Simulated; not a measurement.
# KCrO2: parallel and opposed starts, part 2 of 2

Does KCrO2 prefer parallel or opposed moments?

Plane-wave spin-polarised DFT; first run at PBEsol with U = 3.5 eV on Cr d; each input names its own settings.

So far, largest site moment (μB): step 2 (run 1 (ferro +)) 2.53; step 3 (order 2, typed as antiferro q=(0,1/2,1/2) +−) 2.49; step 4 (order 3, typed as antiferro q=(1/2,1/2,1/2) +−) 2.53; step 5 (run 4 (antiferro q=(0,0,1/2) +−)) 2.49.

## 6. Start 5: ferro +

Level of this step: PBEsol with U = 3.5 eV on Cr d; plane-wave spin-polarised DFT, collinear, PAW, self-consistent single point; PAW set soft_1.

An open shell under U can end in several orbital states, so this order is run again from the occupation matrices of the lowest run so far.

The input, input.yaml:

```yaml
crystal:
  lattice:
    - [1.522125, 0.8787992785, 5.9640666667]
    - [-1.522125, 0.8787992785, 5.9640666667]
    - [0.0, -1.757598557, 5.9640666667]
  atoms:
    - { symbol: K, position: [0.0, 0.0, 0.0] }
    - { symbol: Cr, position: [0.5, 0.5, 0.5], spin: 3.0 }
    - { symbol: O, position: [0.2241, 0.2241, 0.2241] }
    - { symbol: O, position: [0.7759, 0.7759, 0.7759] }
magnetization:
  spin_polarized: true
kpoints:
  mp_grid: { grid: [10, 10, 10] }
hamiltonian:
  xc: pbesol
  hubbard:
    occupation_matrices:
      a1_more:
        matrix:
          - [0.9897, 0.0, 0.0, 0.0, 0.0]
          - [0.0, 0.6068, 0.0, 0.0, 0.3083]
          - [0.0, 0.0, 0.6068, 0.3083, 0.0]
          - [0.0, 0.0, 0.3083, 0.7409, 0.0]
          - [0.0, 0.3083, 0.0, 0.0, 0.7409]
      a1_less:
        matrix:
          - [0.0773, 0.0, 0.0, 0.0, 0.0]
          - [0.0, 0.1679, 0.0, 0.0, -0.074]
          - [0.0, 0.0, 0.1679, -0.074, 0.0]
          - [0.0, 0.0, -0.074, 0.145, 0.0]
          - [0.0, -0.074, 0.0, 0.0, 0.145]
    sites:
      - { site: 1, l: d, u_eff: 3.5, starting_ns: [{ spin: up, occupation_matrix: a1_more }, { spin: down, occupation_matrix: a1_less }] }
    projectors: ortho-atomic
  pseudopotentials: { kind: paw, paw: { folder: soft_1 }, xc_functional: pbe }
scf:
  occupations: { method: fermi_dirac, width: 0.05 }
  lower_state_search: "off"
checkpoint:
  write: ground.run
  compress: false
  write_wavefunctions: false
  write_every: 100000
```

Started as:

```bash
> dft run input.yaml --threads 4 --pin off --max-ram 8192MiB --backend cpu --events-out ev --progress --plain --runs-dir out
```

Numbers of over 12 decimals in the logs are rounded to 6 here.

Log:

```text
[...]
Crystal: 4 atoms, lattice volume = 47.867 Å³
Basis set: ecut = 420 eV, 949 PW (Γ), FFT grids on a1−a3, a2−a3, a3
Bands: 23, of which v1, the nominal top of the filled ones, is band 18 counted from 1 (17 counted from 0)
Symmetry: 12 space group operations
[...]
k-points: 116 of 1000
[...]
Starting moments: Σ|m| = 3 μB on 1 of 4 sites
[...]
Free energy (F): -5987.047566 eV
[...]
Internal energy: -5987.047566 eV  (E = F + TS)
E sigma→0 (E₀):  -5987.047566 eV
Fermi energy:    11.443355 eV
[...]
--- Specified on-site occupations, and those of the state reported ---
  electrons in the specified blocks: 4.3882 specified, 4.3880 found
[...]
Occupation matrices written to <dir>
[key lines of the parts left out:]
SCF converged after 13 iterations
Magnetization: 3.0000 μB (19.0000 up, 16.0000 down)
```

Run time: 4.7 s. Hardware: 4 threads of Arm Neoverse V1, shared host; peak memory 0.49 GiB.

The run ends ferromagnetic, with moments up to 2.53 μB.

It ends on the same state as the earlier run of this order.

## 7. Start 6: antiferro q=(0,1/2,1/2) +−

An open shell under U can end in several orbital states, so this order is run again from the occupation matrices of the lowest run so far.

The input, input.yaml:

```yaml
crystal:
  lattice:
    - [1.522125, 0.8787992785, 5.9640666667]
    - [-3.04425, 1.757598557, 11.9281333334]
    - [-1.522125, -0.8787992785, 11.9281333334]
  atoms:
    - { symbol: K, position: [0.0, 0.0, 0.0] }
    - { symbol: K, position: [0.0, 0.5, 0.0] }
    - { symbol: Cr, position: [0.5, 0.0, 0.5], spin: 3.0 }
    - { symbol: Cr, position: [0.5, 0.5, 0.5], spin: -3.0 }
    - { symbol: O, position: [0.2241, 0.0, 0.2241] }
    - { symbol: O, position: [0.2241, 0.5, 0.2241] }
    - { symbol: O, position: [0.7759, 0.0, 0.7759] }
    - { symbol: O, position: [0.7759, 0.5, 0.7759] }
magnetization:
  spin_polarized: true
kpoints:
  mp_grid: { grid: [10, 5, 10] }
hamiltonian:
  xc: pbesol
  hubbard:
    occupation_matrices:
      a1_more:
        matrix:
          - [0.9897, 0.0, 0.0, 0.0, 0.0]
          - [0.0, 0.6068, 0.0, 0.0, 0.3083]
          - [0.0, 0.0, 0.6068, 0.3083, 0.0]
          - [0.0, 0.0, 0.3083, 0.7409, 0.0]
          - [0.0, 0.3083, 0.0, 0.0, 0.7409]
      a1_less:
        matrix:
          - [0.0773, 0.0, 0.0, 0.0, 0.0]
          - [0.0, 0.1679, 0.0, 0.0, -0.074]
          - [0.0, 0.0, 0.1679, -0.074, 0.0]
          - [0.0, 0.0, -0.074, 0.145, 0.0]
          - [0.0, -0.074, 0.0, 0.0, 0.145]
    sites:
      - { site: 2, l: d, u_eff: 3.5, starting_ns: [{ spin: up, occupation_matrix: a1_more }, { spin: down, occupation_matrix: a1_less }] }
      - { site: 3, l: d, u_eff: 3.5, starting_ns: [{ spin: up, occupation_matrix: a1_less }, { spin: down, occupation_matrix: a1_more }] }
    projectors: ortho-atomic
  pseudopotentials: { kind: paw, paw: { folder: soft_1 }, xc_functional: pbe }
scf:
  occupations: { method: fermi_dirac, width: 0.05 }
  lower_state_search: "off"
checkpoint:
  write: ground.run
  compress: false
  write_wavefunctions: false
  write_every: 100000
```

Log:

```text
[...]
Crystal: 8 atoms, lattice volume = 95.733 Å³
Basis set: ecut = 420 eV, 1893 PW (Γ), FFT grids on a1, a2−a3, −2a1+a3
Bands: 46, of which v1, the nominal top of the filled ones, is band 35 counted from 1 (34 counted from 0)
Symmetry: 4 space group operations
[...]
k-points: 156 of 500
[...]
Starting moments: Σ|m| = 6 μB on 2 of 8 sites
[...]
Free energy (F): -11974.079130 eV
[...]
Internal energy: -11974.079130 eV  (E = F + TS)
E sigma→0 (E₀):  -11974.079130 eV
Fermi energy:    11.355126 eV
[...]
--- Specified on-site occupations, and those of the state reported ---
  electrons in the specified blocks: 8.7764 specified, 8.7783 found
[...]
Occupation matrices written to <dir>
[key lines of the parts left out:]
SCF converged after 14 iterations
Magnetization: 0.0000 μB (35.0000 up, 35.0000 down)
```

Run time: 20 s. Hardware: 4 threads; peak memory 1.2 GiB; 76 s of CPU time.

The run ends antiferromagnetic, with moments up to 2.49 μB, 2.00 meV an atom above the first run in free energy.

It ends on the same state as the earlier run of this order.

## 8. Energies of the orders

Lowest of the starts tried; no proof of the ground state. Ranking, by row:

```
                 typed order        final state  order kept  energy over the lowest (meV an atom)  energy (meV a magnetic atom)  largest moment (μB)  net moment (μB a cell)  atoms
antiferro q=(1/2,1/2,1/2) +-  antiferromagnetic         yes                                     0                             0                2.529                       0      8
                     ferro +      ferromagnetic         yes                                 0.035                         0.138                2.529                       3      4
    antiferro q=(0,0,1/2) +-  antiferromagnetic         yes                                 2.022                          8.09                2.489                       0      8
  antiferro q=(0,1/2,1/2) +-  antiferromagnetic         yes                                 2.035                         8.139                2.489                       0      8
```

## 9. Do the couplings give these energies?

Couplings from a run on the lowest state (constrained moments), the nearest shells, then any above a tenth of the largest J:

```
 pair  distance (Å)  mean J (meV)  range within the shell (meV)
Cr–Cr          3.04          1.20                             0
Cr–Cr          5.27       0.00603                             0
Cr–Cr          6.09        -0.224                             0
Cr–Cr          6.22      -0.00543                             0
Cr–Cr          6.92       -0.0051                             0
Cr–Cr          7.56      -0.00159                             0
Cr–Cr          8.05       0.00288                             0
Cr–Cr          8.70        5.4e-4                             0
```

With E = −Σ J e·e over ordered pairs, summed pair by pair out to 11.05 Å, the orders cost (meV a magnetic atom):

```
                 typed order  self-consistent  from the couplings
antiferro q=(1/2,1/2,1/2) +-              0.0                 0.0
                     ferro +              0.1                 0.2
    antiferro q=(0,0,1/2) +-              8.1                 9.7
  antiferro q=(0,1/2,1/2) +-              8.1                 9.8
```

## 10. Summary of results

```json
{"lowest state found": "antiferromagnetic (typed antiferro q=(1/2,1/2,1/2) +−)", "largest site moment in that state": "2.53 μB", "net moment a cell in that state": "0 μB", "next state": "ferromagnetic, 0.138 meV a magnetic atom higher"}
```

What this shows: Of the runs that finished, the antiferromagnetic state from the start «antiferro q=(1/2,1/2,1/2) +−» lies lowest, with moments up to 2.53 μB, 0.14 meV a magnetic atom below the next, a ferromagnetic state. The two lowest states lie so close that the mesh, the functional or spin–orbit coupling could swap them. The moments on Cr change by no more than 2 % between the orders, so they keep their size. The couplings rank the orders as the self-consistent runs do; the largest miss is 1.61 meV, on an order at 8.14 meV.

**Limits.** Only 4 distinct collinear end states were compared; further patterns, canted and longer-period orders are not in the ranking. The cell is a database entry; whether it is the phase that this substance takes at low temperature was not checked, so the results belong to this structure alone. The program's own search for lower states was off in the run that this rests on.

[Logs and program files are shortened in this print: banners, set-up blocks, solver, clock and traceback lines can be left out without a mark of their own.]

[Logs are printed without paths, hosts, clocks, repeated set-up lines and the standing remarks that a program may print on its own settings, such as how far it seeks lower states.]

[Hosts, paths, dates, database ids (printed as entryN), source tags and the programs' standing remarks are cut or masked in the printed files.]

[Where a cell is said to come from a database of computed structures, the database is the Materials Project.]
